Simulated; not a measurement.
System: Mn3Si, space group Fm-3m.

```
Mn Si
1.0
     0.00000    2.86100    2.86100
     2.86100    0.00000    2.86100
     2.86100    2.86100    0.00000
Mn Si
3 1
Cartesian
  2.8610 2.8610 2.8610
  1.4305 1.4305 1.4305
  4.2915 4.2915 4.2915
  0.0000 0.0000 0.0000
```

Computed with an electronic-structure code: PBE; plane-wave spin-polarised DFT, collinear, PAW, self-consistent single point; PAW set soft_1. Settings: cutoff 420 eV, 10×10×10 k-mesh, Fermi-Dirac occupations, smearing width 0.05 eV, search for lower states off, initial order ferro +++, supercell matrix ([1, 0, 0], [0, 1, 0], [0, 0, 1]), start orbitals atoms, PAW set soft 1, starting moments 3.5 3.5 3.5 0 μB. The run is spin-polarised. Functional: PBE. The cell is a database entry; whether it is the phase that this substance takes at low temperature was not checked, so the results belong to this structure alone. The program's own search for lower states was off in the run that this rests on.

**Question.** Give the site moment at this level of theory.

The site moments add up to 0.96 μB, near the cell's 1.01 μB; the rest lies between the atoms. Symmetry leaves 3 kinds of site among the 4 atoms, and equivalent atoms carry values of equal size. Of the site moment by atom, the largest in size is 2.59 μB, on Mn1.

Site moment by atom:

```csv
atom,site moment (μB)
Mn1,2.59
Mn2,-0.83
Mn3,-0.83
Si4,0.04
```

Run time: 19 s on 4 threads of Intel Xeon Platinum 8488C (Sapphire Rapids), shared host (SCF, PBE, spin-polarised, Mn3Si, 4 atoms, k-mesh 10×10×10, cutoff 420 eV).

[Logs and program files are shortened in this print: banners, set-up blocks, solver, clock and traceback lines can be left out without a mark of their own.]

[Logs are printed without paths, hosts, clocks, repeated set-up lines and the standing remarks that a program may print on its own settings, such as how far it seeks lower states.]

[Hosts, paths, dates, database ids (printed as entryN), source tags and the programs' standing remarks are cut or masked in the printed files.]

[Where a cell is said to come from a database of computed structures, the database is the Materials Project.]
